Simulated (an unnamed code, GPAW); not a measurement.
## Muon sites in KZnF3: cost of one run

unnamed code; DFT, PBE, plane-wave PAW, PAW set soft_1, collinear spin, scalar-relativistic. The cell holds 21 atoms.

The input, input.yaml:

```yaml
crystal:
  lattice:
    - [-4.05, 4.05, -4.05]
    - [-4.05, -4.05, -4.05]
    - [-4.05, -4.05, 4.05]
  atoms:
    - { symbol: Zn, position: [0.0, -0.0227248112, 0.4772751888] }
    - { symbol: Zn, position: [0.4954354993, 0.0012109771, -0.0033535236] }
[... 6 atom lines left out ...]
    - { symbol: F, position: [0.8027386963, 0.2380370862, 0.5407757825] }
[... 3 atom lines left out ...]
    - { symbol: F, position: [0.1972613037, 0.0407757825, 0.7380370862] }
[... 7 atom lines left out ...]
    - { symbol: H, position: [1.0, 0.1577425795, 0.6577425795], spin: 0.8 }
magnetization:
  spin_polarized: true
kpoints:
  mp_grid: { grid: [2, 2, 2] }
scf:
  lower_state_search: "off"
  occupations: { method: fermi_dirac, width: 0.02 }
hamiltonian:
  xc: pbe
  pseudopotentials: { kind: paw, paw: { folder: soft_1 } }
output:
  forces: true
# [... lines on directions and stored grids left out ...]
relax:
  f_tol: 0.03
  max_steps: 35
```

The run is started by

```
> dft run input.yaml --threads 4 --pin off --max-ram 8192MiB --backend cpu --events-out ev --progress --plain --runs-dir out
```

The cutoff in use is 420 eV. For reference, a run of the same kind (21 atoms, 5 k-points, 105 bands and 5,233 plane waves; 56 SCF cycles) took 19 s and 0.9 GiB on the same hardware.

**Question.** How long does this run take on 4 threads of Arm Neoverse V1, shared host, and how much memory does it need?

A cutoff of 420 eV is a sphere of radius 10.5 Å⁻¹, so a cell of 266 Å³ holds about V·G³/6π² = 5,193 plane waves. Symmetry cuts the 2×2×2 mesh from 8 to 5 points. The run has 5 k-points, 106 bands, 5,233 plane waves and two spins. Taking the work of a cycle as k-points × spins × bands × plane waves, that is 2 times the reference, or 39 s at the reference's 56 cycles. The run needed 74 SCF cycles over 8 ionic steps, which makes it about 51 s. One copy of the wavefunctions takes 0.083 GiB at 16 bytes a coefficient, against 0.041 GiB in the reference; grids, projectors and work arrays come on top. Measured: about 50 s, with a peak of 1 GiB. The estimate holds within 25 %.

[Logs are printed without paths, hosts, clocks, repeated set-up lines and the standing remarks that a program may print on its own settings, such as how far it seeks lower states.]

[Hosts, paths, dates, database ids (printed as entryN), source tags and the programs' standing remarks are cut or masked in the printed files.]
